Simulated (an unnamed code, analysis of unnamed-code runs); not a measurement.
# Calculated records

MgH2 (Pbcn), nudged elastic band: V_H hop (2.6 Å) (q = +1). The cell holds 47 atoms: 16 Mg and 31 H. Cell: a = 8.559 Å, b = 8.559 Å, c = 8.559 Å, α = 116.9°, β = 101.7°, γ = 110.1°. It derives from MgH2 (space group Pbcn). Nearest the centre at fractional (0.320, 0.625, 0.695): H38 at 1.16 Å, Mg6 at 1.72 Å, H25 at 2.14 Å, H24 at 2.19 Å, Mg16 at 2.41 Å, Mg9 at 2.55 Å, H33 at 2.55 Å, H45 at 2.59 Å. The cell carries charge +1. The calculation used plane-wave PAW DFT, r2SCAN; relaxation of all atoms of a defect supercell at fixed charge in a uniform background (and 3 further levels or steps) in the unnamed code and analysis of the unnamed code runs 0.2.0, with cutoff 500 eV, 1×1×1 k-mesh, hop length ideal 2.63352 Å in one of its runs. The barrier forward is 0.40 eV. The barrier backward is 0.40 eV, the end less start is 0.00 eV and the hop length is 2.30 Å. The band iterations, as the log counts them are 5 and the barrier from single points, r2SCAN, denser k-mesh is 0.43 eV. It took 9 runs, 5.5 min in all on 4 threads of Arm Neoverse V1, shared host (the runs of this entry). The top of the band lies 0.40 eV above the start and 0.40 eV above the end, which are alike in energy and neighbours. For hydrogen, zero-point energy and tunnelling change the rate much, so no rate follows from this barrier alone. The cell carries charge +1 in a uniform background. One k-point samples the zone, so gaps and level spacings can miss the band edges.

[Hosts, paths, dates, database ids (printed as entryN), source tags and the programs' standing remarks are cut or masked in the printed files.]
